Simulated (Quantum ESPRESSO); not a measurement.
# PtSe2 (Sudovikovite): phonons by level of theory, part 3 of 4

Wanted: the same phonon run on PtSe2 (Sudovikovite) at several levels.

Quantum ESPRESSO 7.5; DFT LDA, scalar-relativistic, plane waves, GBRV ultrasoft pseudopotentials.

So far. Step 5 (Linear response at Γ): The acoustic modes at Γ come out as far as 6.2 cm⁻¹ from zero, where they should vanish, a small numerical error. Step 6 (Modes with the sum rule): The rule moves no optical mode by more than 0.1 cm⁻¹.

The database entry behind the starting cell has ideal inner coordinates that were not refined, so it need not match the best structure at ambient conditions.

## (9) Zone-centre response, PBE, GBRV ultrasoft

Level of this step: DFT PBE, scalar-relativistic, plane waves, GBRV ultrasoft pseudopotentials (Quantum ESPRESSO).

It starts from a fresh copy of the ground state of step 8.

Input file ph.in:

```
phonons
&INPUTPH
  prefix       = 'x'
  outdir       = './tmp'
  fildyn       = 'g.dyn'
  tr2_ph       = 1.0d-18
  alpha_mix(1) = 0.4
  nmix_ph      = 8
/
0.000000000000 0.000000000000 0.000000000000
```

Command:

```console
OMP_NUM_THREADS=1 mpirun -n 8 ph.x -nk 8 -in ph.in > ph.out
```

Log:

```text
[banners, grids, parts of the stress and lines that vanish by symmetry left out]
[banner, memory and clock lines left out]
Program PHONON v.7.5

[...]
Exchange-correlation= PBE
                           (   1   4   3   4   0   0   0)
[...]
kinetic-energy cut-off    =      40.0000  Ry
     charge density cut-off    =     240.0000  Ry
     convergence threshold     =      1.0E-18
[...]
Exchange-correlation= PBE
                           (   1   4   3   4   0   0   0)
[...]
q = (   0.0000000   0.0000000   0.0000000 )
     13 Sym.Ops. (with q -> -q+G )
     G cutoff =  307.1254  (  30361 G-vectors)     FFT grid: ( 36, 36, 60)
     G cutoff =  204.7503  (  16503 G-vectors)  smooth grid: ( 30, 30, 45)
     number of k points=   131  Marzari-Vanderbilt smearing, width (Ry)=  0.0200
[...]
Mode symmetry, D_3d (-3m)  point group:
[...]
Representation #   1 mode #   1
[...]
End of self-consistent calculation
[...]
Convergence has been achieved
     Representation #   6 modes #   8   9
[...]
End of self-consistent calculation
     Convergence has been achieved
[...]
q = (    0.000000000   0.000000000   0.000000000 )
[...]
freq (    1) =       0.064422 [THz] =       2.148873 [cm-1]
     freq (    2) =       0.064422 [THz] =       2.148873 [cm-1]
     freq (    3) =       0.075821 [THz] =       2.529113 [cm-1]
     freq (    4) =       5.081719 [THz] =     169.507908 [cm-1]
     freq (    5) =       5.081719 [THz] =     169.507908 [cm-1]
     freq (    6) =       5.856092 [THz] =     195.338210 [cm-1]
     freq (    7) =       6.307683 [THz] =     210.401663 [cm-1]
     freq (    8) =       6.307683 [THz] =     210.401663 [cm-1]
     freq (    9) =       6.629044 [THz] =     221.121103 [cm-1]
[...]
Mode symmetry, D_3d (-3m)  point group:
     freq (   1-   2) =          2.1  [cm-1]   --> E_u  L_3'       I
     freq (   3-   3) =          2.5  [cm-1]   --> A_2u L_2'       I
     freq (   4-   5) =        169.5  [cm-1]   --> E_g  L_3        R
     freq (   6-   6) =        195.3  [cm-1]   --> A_1g L_1        R
     freq (   7-   8) =        210.4  [cm-1]   --> E_u  L_3'       I
     freq (   9-   9) =        221.1  [cm-1]   --> A_2u L_2'       I
```

Wall time 6.4 min (8 MPI ranks of Arm Neoverse V2, shared host).

Numbers from this step:

```
largest acoustic frequency at the zone centre before the sum rule : 2.53 cm⁻¹
highest optical zone-centre mode (no LO-TO term)                  : 221.1 cm⁻¹
lowest optical zone-centre mode                                   : 169.5 cm⁻¹
```

The acoustic modes at Γ come out as far as 2.5 cm⁻¹ from zero, where they should vanish, a small numerical error.

## (10) Zone-centre analysis, PBE, GBRV ultrasoft

Input file dynmat.in:

```
&INPUT
  fildyn = 'g.dyn'
  asr    = 'crystal'
  fileig = 'dynmat.eig'
/
```

Command:

```console
dynmat.x -in dynmat.in > dynmat.out
```

Log:

```text
[banners, grids, parts of the stress and lines that vanish by symmetry left out]
[banner, memory and clock lines left out]
Program DYNMAT v.7.5

     Reading Dynamical Matrix from file g.dyn
     ...Force constants read
     ...epsilon and Z* not read (not found on file)
     Acoustic Sum Rule: || Z*(ASR) - Z*(orig)|| =    0.000000E+00
     Acoustic Sum Rule: ||dyn(ASR) - dyn(orig)||=    1.027123E-04
     A direction for q was not specified:TO-LO splitting will be absent

     Polarizability (A^3 units)
     multiply by 1.000000 for Clausius-Mossotti correction
         0.000000    0.000000    0.000000
         0.000000    0.000000    0.000000
         0.000000    0.000000    0.000000

     IR activities are in (D/A)^2/amu units

# mode   [cm-1]    [THz]      IR
    1     -0.00   -0.0000    0.0000
    2      0.00    0.0000    0.0000
[...]
8    210.39    6.3074    0.0000
    9    221.12    6.6289    0.0000

[end of the log left out, with the tail of the file of modes that dynmat.x writes under the same name]
```

Elapsed: 0.47 s, on 1 thread.

Unit eigenvectors of the mass-weighted matrix after the sum rule; no LO-TO term. The modes at Γ (shares of kinetic energy by element, %):

| mode | frequency (cm⁻¹) | symmetry | Pt % | Se % |
| --- | --- | --- | --- | --- |
| 1 | 0.0 | acoustic | 55 | 45 |
| 2 | 0.0 | acoustic | 55 | 45 |
| 3 | 0.0 | acoustic | 55 | 45 |
| 4 | 169.5 | Eg | 0 | 100 |
| 5 | 169.5 | Eg | 0 | 100 |
| 6 | 195.3 | A1g | 0 | 100 |
| 7 | 210.4 | Eu | 45 | 55 |
| 8 | 210.4 | Eu | 45 | 55 |
| 9 | 221.1 | A2u | 45 | 55 |

Displacements in mode 4 (169.5 cm⁻¹), the largest set to 1:
```
Pt1  0.00  0.00  0.00
Se2  1.00 -0.27  0.00
Se3 -1.00  0.27  0.00
```

Displacements in mode 6 (195.3 cm⁻¹), the largest set to 1:
```
Pt1  0.00  0.00  0.00
Se2  0.00  0.00  1.00
Se3  0.00  0.00 -1.00
```

With PBE and GBRV ultrasoft the highest optical mode lies at 221 cm⁻¹, +0.4 % from the first level, in a cell 23.9 % larger.

## (11) Check by a frozen phonon, PBE, GBRV ultrasoft

The atoms are moved along one mode, by 0.015 Å at most in any Cartesian component, and the restoring forces give its frequency without the response code: a check of the response kernel of this functional.

Input file frozen.in:

```
&CONTROL
  calculation = 'scf'
  prefix      = 'x'
  outdir      = './tmp'
  pseudo_dir  = './pseudo'
  tprnfor     = .true.
/
&SYSTEM
  ibrav       = 4
  celldm(1)   = 7.10774968
  celldm(3)   = 1.5487538
  nat         = 3
  ntyp        = 2
  ecutwfc     = 40.0
  ecutrho     = 240.0
  occupations = 'smearing'
  smearing    = 'mv'
  degauss     = 0.02
/
&ELECTRONS
  conv_thr         = 1.0d-11
  mixing_beta      = 0.7
  electron_maxstep = 100
/
ATOMIC_SPECIES
 Pt    195.0840  Pt.upf
 Se     78.9710  Se.upf
ATOMIC_POSITIONS crystal
 Pt     0.000000000   0.000000000   0.002084992
 Se     0.333333333   0.666666667   0.220470661
 Se     0.666666667   0.333333333   0.774379358
K_POINTS automatic
 12 12 8 0 0 0
```

Command:

```console
OMP_NUM_THREADS=1 mpirun -n 8 pw.x -nk 8 -in frozen.in > frozen.out
```

Log:

```text
[banner, memory and clock lines left out]
Program PWSCF v.7.5

     G-vector sticks info

     bravais-lattice index     =            4
     lattice parameter (alat)  =       7.1077  a.u.
     unit-cell volume          =     481.6254 (a.u.)^3
     number of atoms/cell      =            3
     number of atomic types    =            2
     number of electrons       =        28.00
     number of Kohn-Sham states=           18
     kinetic-energy cutoff     =      40.0000  Ry
     charge density cutoff     =     240.0000  Ry
     scf convergence threshold =      1.0E-11
     mixing beta               =       0.7000
     number of iterations used =            8  plain     mixing
     Exchange-correlation= SLA  PW   PBE  PBE
                           (   1   4   3   4   0   0   0)

     celldm(1)=   7.107750  celldm(2)=   0.000000  celldm(3)=   1.548754
     celldm(4)=   0.000000  celldm(5)=   0.000000  celldm(6)=   0.000000

     crystal axes: (cart. coord. in units of alat)
               a(1) = (   1.000000   0.000000   0.000000 )
               a(2) = (  -0.500000   0.866025   0.000000 )
               a(3) = (   0.000000   0.000000   1.548754 )

     reciprocal axes: (cart. coord. in units 2 pi/alat)
               b(1) = (  1.000000  0.577350 -0.000000 )
               b(2) = (  0.000000  1.154701  0.000000 )
               b(3) = (  0.000000 -0.000000  0.645680 )

     PseudoPot. # 1 for Pt read from file:
     ./pseudo/Pt.upf
     Pseudo is Ultrasoft + core correction, Zval = 16.0
     Using radial grid of  985 points,  6 beta functions with:
                l(1) =   0
                l(2) =   0
                l(3) =   1
                l(4) =   1
                l(5) =   2
                l(6) =   2
     Q(r) pseudized with  8 coefficients,  rinner =    1.300   1.300   1.300
                                                       1.300   1.300

     PseudoPot. # 2 for Se read from file:
     ./pseudo/Se.upf
     Pseudo is Ultrasoft + core correction, Zval =  6.0
     Using radial grid of  877 points,  6 beta functions with:
                l(1) =   0
                l(2) =   0
                l(3) =   1
                l(4) =   1
                l(5) =   2
                l(6) =   2
     Q(r) pseudized with  8 coefficients,  rinner =    1.300   1.300   1.300
                                                       1.300   1.300

     atomic species   valence    mass     pseudopotential
     Pt               16.00   195.08400     Pt( 1.00)
     Se                6.00    78.97100     Se( 1.00)

      6 Sym. Ops. (no inversion) found

   Cartesian axes

     site n.     atom                  positions (alat units)
         1        Pt     tau(   1) = (   0.0000000   0.0000000   0.0032291  )
         2        Se     tau(   2) = (  -0.0000000   0.5773503   0.3414548  )
         3        Se     tau(   3) = (   0.5000000   0.2886751   1.1993230  )

     number of k points=   131  Marzari-Vanderbilt smearing, width (Ry)=  0.0200

     Number of k-points >= 100: set verbosity='high' to print them.

     Dense  grid:    30361 G-vectors     FFT dimensions: (  36,  36,  60)

     Smooth grid:    16503 G-vectors     FFT dimensions: (  30,  30,  45)

     Initial potential from superposition of free atoms

     starting charge      27.4998, renormalised to      28.0000

     negative rho (up, down):  1.850E-01 0.000E+00
     Starting wfcs are   20 randomized atomic wfcs

     per-process dynamical memory:    35.6 Mb

     Self-consistent Calculation

     iteration #  1     ecut=    40.00 Ry     beta= 0.70
     Davidson diagonalization with overlap
     ethr =  1.00E-02,  avg # of iterations =  3.5

     negative rho (up, down):  1.653E-01 0.000E+00

     WARNING: integrated charge=    28.00207152, expected=    28.00000000

     total energy              =    -296.69739360 Ry
     estimated scf accuracy    <       2.06622641 Ry

     iteration #  2     ecut=    40.00 Ry     beta= 0.70
     Davidson diagonalization with overlap
     ethr =  7.38E-03,  avg # of iterations =  2.0

     negative rho (up, down):  1.720E-01 0.000E+00

     WARNING: integrated charge=    28.00155156, expected=    28.00000000

     total energy              =    -297.17818131 Ry
     estimated scf accuracy    <       6.44903300 Ry

     iteration #  3     ecut=    40.00 Ry     beta= 0.70
     Davidson diagonalization with overlap
     ethr =  7.38E-03,  avg # of iterations =  2.0

     negative rho (up, down):  1.724E-01 0.000E+00

     WARNING: integrated charge=    28.00091488, expected=    28.00000000

     total energy              =    -297.96636609 Ry
     estimated scf accuracy    <       0.11505874 Ry

     iteration #  4     ecut=    40.00 Ry     beta= 0.70
     Davidson diagonalization with overlap
     ethr =  4.11E-04,  avg # of iterations =  2.0

     negative rho (up, down):  1.724E-01 0.000E+00

     WARNING: integrated charge=    28.00055535, expected=    28.00000000

     total energy              =    -297.98098636 Ry
     estimated scf accuracy    <       0.01630561 Ry

     iteration #  5     ecut=    40.00 Ry     beta= 0.70
     Davidson diagonalization with overlap
     ethr =  5.82E-05,  avg # of iterations =  3.2

     negative rho (up, down):  1.723E-01 0.000E+00

     WARNING: integrated charge=    28.00007704, expected=    28.00000000

     total energy              =    -297.98474084 Ry
     estimated scf accuracy    <       0.00634229 Ry

     iteration #  6     ecut=    40.00 Ry     beta= 0.70
     Davidson diagonalization with overlap
     ethr =  2.27E-05,  avg # of iterations =  2.2

     negative rho (up, down):  1.723E-01 0.000E+00

     WARNING: integrated charge=    28.00002664, expected=    28.00000000

     total energy              =    -297.98539849 Ry
     estimated scf accuracy    <       0.00101483 Ry

     iteration #  7     ecut=    40.00 Ry     beta= 0.70
     Davidson diagonalization with overlap
     ethr =  3.62E-06,  avg # of iterations =  3.6

     negative rho (up, down):  1.724E-01 0.000E+00

     WARNING: integrated charge=    28.00000648, expected=    28.00000000

     total energy              =    -297.98562827 Ry
     estimated scf accuracy    <       0.00004522 Ry

     iteration #  8     ecut=    40.00 Ry     beta= 0.70
     Davidson diagonalization with overlap
     ethr =  1.62E-07,  avg # of iterations =  4.7

     negative rho (up, down):  1.724E-01 0.000E+00

     total energy              =    -297.98565322 Ry
     estimated scf accuracy    <       0.00000130 Ry

     iteration #  9     ecut=    40.00 Ry     beta= 0.70
     Davidson diagonalization with overlap
     ethr =  4.65E-09,  avg # of iterations =  5.1

     negative rho (up, down):  1.724E-01 0.000E+00

     total energy              =    -297.98565437 Ry
     estimated scf accuracy    <       0.00000011 Ry

     iteration # 10     ecut=    40.00 Ry     beta= 0.70
     Davidson diagonalization with overlap
     ethr =  3.95E-10,  avg # of iterations =  2.9

     negative rho (up, down):  1.724E-01 0.000E+00

     total energy              =    -297.98565441 Ry
     estimated scf accuracy    <          8.7E-10 Ry

     iteration # 11     ecut=    40.00 Ry     beta= 0.70
     Davidson diagonalization with overlap
     ethr =  3.10E-12,  avg # of iterations =  8.4

     negative rho (up, down):  1.724E-01 0.000E+00

     total energy              =    -297.98565441 Ry
     estimated scf accuracy    <          1.5E-09 Ry

     iteration # 12     ecut=    40.00 Ry     beta= 0.70
     Davidson diagonalization with overlap
     ethr =  3.10E-12,  avg # of iterations =  2.0

     negative rho (up, down):  1.724E-01 0.000E+00

     End of self-consistent calculation

     Number of k-points >= 100: set verbosity='high' to print the bands.

     the Fermi energy is     8.4358 ev

!    total energy              =    -297.98565441 Ry
     estimated scf accuracy    <          1.8E-12 Ry
     smearing contrib. (-TS)   =       0.00094615 Ry
     internal energy E=F+TS    =    -297.98660056 Ry

     The total energy is F=E-TS. E is the sum of the following terms:
     one-electron contribution =    -123.83479631 Ry
     hartree contribution      =      74.96730705 Ry
     xc contribution           =    -116.22886108 Ry
     ewald contribution        =    -132.89025022 Ry

     convergence has been achieved in  12 iterations

     negative rho (up, down):  1.724E-01 0.000E+00

     Forces acting on atoms (cartesian axes, Ry/au):

     atom    1 type  1   force =     0.00000000    0.00000000   -0.01656683
     atom    2 type  2   force =     0.00000000    0.00000000    0.00851022
     atom    3 type  2   force =     0.00000000    0.00000000    0.00805662

     Total force =     0.020293     Total SCF correction =     0.000009

     XML data file, charge density, pseudopotentials, collected wavefunctions
```

It took 14 s on 8 MPI ranks; 1.9 min of CPU time.

Numbers from this step:

```
frequency from the forces      : 221.1 cm⁻¹
frequency from linear response : 221.1 cm⁻¹
```

The forces give 221.1 cm⁻¹ against 221.1 cm⁻¹ from linear response after the sum rule.

## (12) Check by a frozen phonon, PBE, GBRV ultrasoft

The atoms are moved along one mode, by 0.015 Å at most in any Cartesian component, and the restoring forces give its frequency without the response code: a check of the response kernel of this functional.

frozen.in: that of step 11 with these lines changed.

```diff
@@ -28,5 +28,5 @@
 ATOMIC_POSITIONS crystal
- Pt     0.000000000   0.000000000   0.002084992
- Se     0.333333333   0.666666667   0.220470661
- Se     0.666666667   0.333333333   0.774379358
+ Pt     0.000000000   0.000000000   0.000000000
+ Se     0.336698683   0.665421313   0.223045652
+ Se     0.663301317   0.334578687   0.776954348
 K_POINTS automatic
```

Log:

```text
[banners, grids, parts of the stress and lines that vanish by symmetry left out]
[banner, memory and clock lines left out]
Program PWSCF v.7.5

[...]
kinetic-energy cutoff     =      40.0000  Ry
     charge density cutoff     =     240.0000  Ry
     scf convergence threshold =      1.0E-11
[...]
Exchange-correlation= SLA  PW   PBE  PBE
                           (   1   4   3   4   0   0   0)
[...]
2 Sym. Ops., with inversion, found
[...]
number of k points=   580  Marzari-Vanderbilt smearing, width (Ry)=  0.0200
[...]
c_bands:  1 eigenvalues not converged
[...]
End of self-consistent calculation
[...]
the Fermi energy is     8.4320 ev
!    total energy              =    -297.98593237 Ry
[...]
convergence has been achieved in  12 iterations
[...]
atom    1 type  1   force =     0.00000000    0.00000000    0.00000000
     atom    2 type  2   force =    -0.00482905    0.00124996    0.00014014
     atom    3 type  2   force =     0.00482905   -0.00124996   -0.00014014
     Total force =     0.007057     Total SCF correction =     0.000000

     XML data file, charge density, pseudopotentials, collected wavefunctions
```

Run time: 61 s. Hardware: 8 MPI ranks; 8.1 min of CPU time.

Read from the output:

| Quantity | Value |
| --- | --- |
| frequency from the forces | 168.6 cm⁻¹ |
| frequency from linear response | 169.5 cm⁻¹ |

The forces give 168.6 cm⁻¹ against 169.5 cm⁻¹ from linear response after the sum rule.

## (13) Relaxation, PBEsol, GBRV ultrasoft

The potential files change with the level, under the same file names as before.

This step: DFT PBEsol, scalar-relativistic, plane waves, GBRV ultrasoft pseudopotentials (Quantum ESPRESSO 7.5).

Input file relax.in:

```
&CONTROL
  calculation   = 'vc-relax'
  prefix        = 'x'
  outdir        = './tmp'
  pseudo_dir    = './pseudo'
  tprnfor       = .true.
  tstress       = .true.
  forc_conv_thr = 2.0d-05
  etot_conv_thr = 1.0d-07
  nstep         = 40
/
&SYSTEM
  ibrav       = 4
  celldm(1)   = 7.0688748
  celldm(3)   = 1.27023437
  nat         = 3
  ntyp        = 2
  ecutwfc     = 48
  ecutrho     = 288.0
  occupations = 'smearing'
  smearing    = 'mv'
  degauss     = 0.02
/
&ELECTRONS
  conv_thr         = 1.0d-11
  mixing_beta      = 0.7
  electron_maxstep = 100
/
&IONS
/
&CELL
  press_conv_thr = 0.2
/
ATOMIC_SPECIES
 Pt    195.0840  Pt.upf
 Se     78.9710  Se.upf
ATOMIC_POSITIONS crystal
 Pt     0.000000000   0.000000000   0.000000000
 Se     0.333333333   0.666666667   0.265205920
 Se     0.666666667   0.333333333   0.734794080
K_POINTS automatic
 12 12 8 0 0 0
```

Command:

```console
OMP_NUM_THREADS=1 mpirun -n 8 pw.x -nk 8 -in relax.in > relax.out
```

Log:

```text
[banners, grids, parts of the stress and lines that vanish by symmetry left out]
[banner, memory and clock lines left out]
Program PWSCF v.7.5

[...]
kinetic-energy cutoff     =      48.0000  Ry
     charge density cutoff     =     288.0000  Ry
     scf convergence threshold =      1.0E-11
[...]
energy convergence thresh.=      1.0E-07
     force convergence thresh. =      2.0E-05
     press convergence thresh. =      2.0E-01
     Exchange-correlation= SLA  PW   PSX  PSC
                           (   1   4  10   8   0   0   0)
[...]
12 Sym. Ops., with inversion, found
[...]
number of k points=   131  Marzari-Vanderbilt smearing, width (Ry)=  0.0200
[...]
End of self-consistent calculation
[...]
the Fermi energy is    11.9360 ev
!    total energy              =    -297.25157424 Ry
[...]
press convergence thresh. =      2.0E-01
     Exchange-correlation= SLA  PW   PSX  PSC
                           (   1   4  10   8   0   0   0)
[...]
12 Sym. Ops., with inversion, found
[...]
number of k points=   131  Marzari-Vanderbilt smearing, width (Ry)=  0.0200
[...]
c_bands:  1 eigenvalues not converged
[...]
End of self-consistent calculation
[...]
the Fermi energy is    11.4108 ev
!    total energy              =    -297.25238744 Ry
[...]
convergence has been achieved in  13 iterations
[...]
atom    1 type  1   force =    -0.00000000   -0.00000000   -0.00000000
     atom    2 type  2   force =     0.00000000    0.00000000   -0.00000517
     atom    3 type  2   force =    -0.00000000   -0.00000000    0.00000517
     Total force =     0.000007     Total SCF correction =     0.000000
[...]
total   stress  (Ry/bohr**3)                   (kbar)     P=        0.23
[...]
XML data file, charge density, pseudopotentials, collected wavefunctions
```

It took 2 min on 8 MPI ranks; 16 min of CPU time.

The steps of the relaxation:

| step | energy less that of the first step (eV) | largest force (eV/Å) | pressure (GPa) | volume (Å³) |
| --- | --- | --- | --- | --- |
| 1 | 0.0000 | 0.1189 | 2.58 | 57.58 |
| 2 | -0.0075 | 0.0526 | 0.53 | 58.34 |
| 3 | -0.0081 | 0.0768 | 0.11 | 58.56 |
| 4 | -0.0087 | 0.0764 | -0.16 | 58.77 |
| 5 | -0.0094 | 0.0504 | -0.29 | 59.01 |
| 6 | -0.0099 | 0.0050 | -0.20 | 59.20 |
| 7 | -0.0101 | 0.0162 | -0.05 | 59.22 |
| 8 | -0.0102 | 0.0240 | 0.07 | 59.21 |
| 9 | -0.0102 | 0.0187 | 0.11 | 59.21 |
| 10 | -0.0103 | 0.0068 | 0.07 | 59.24 |
| 11 | -0.0103 | 0.0007 | 0.01 | 59.26 |
| 12 | -0.0103 | 0.0001 | 0.00 | 59.26 |
| 13 | -0.0111 | 0.0001 | 0.02 | 59.26 |

| conventional cell, symmetrised | before | after | change |
| --- | --- | --- | --- |
| a (Å) | 3.741 | 3.760 | +0.5 % |
| b (Å) | 3.741 | 3.760 | +0.5 % |
| c (Å) | 4.752 | 4.842 | +1.9 % |
| volume (Å³/atom) | 19.19 | 19.75 | +2.9 % |

The atoms that moved most (Å, as changes of fractional coordinates times the final cell):

| atom | dx | dy | dz | length |
| --- | --- | --- | --- | --- |
| Se2 | 0.000 | 0.000 | -0.018 | 0.018 |
| Se3 | 0.000 | 0.000 | 0.018 | 0.018 |

The relaxed structure:

```
Pt Se
1.0
     3.75952    0.00000    0.00000
    -1.87976    3.25584    0.00000
     0.00000    0.00000    4.84170
Pt Se
1 2
Direct
  0.00000 0.00000 0.00000
  0.33333 0.66667 0.26158
  0.66667 0.33333 0.73842
```

This step gave:

```yaml
volume_per_atom: 19.75 Å³
pressure: 0.02333 GPa
```

The volume changes by +2.9 % from the cell with which this run began.

(Continued in part 4 of 4.)

[Host names and launcher messages were left out of these logs when they were recorded.]

[Logs are printed without paths, hosts, clocks, repeated set-up lines and the standing remarks that a program may print on its own settings, such as how far it seeks lower states.]

[Hosts, paths, dates, database ids (printed as entryN), source tags and the programs' standing remarks are cut or masked in the printed files.]
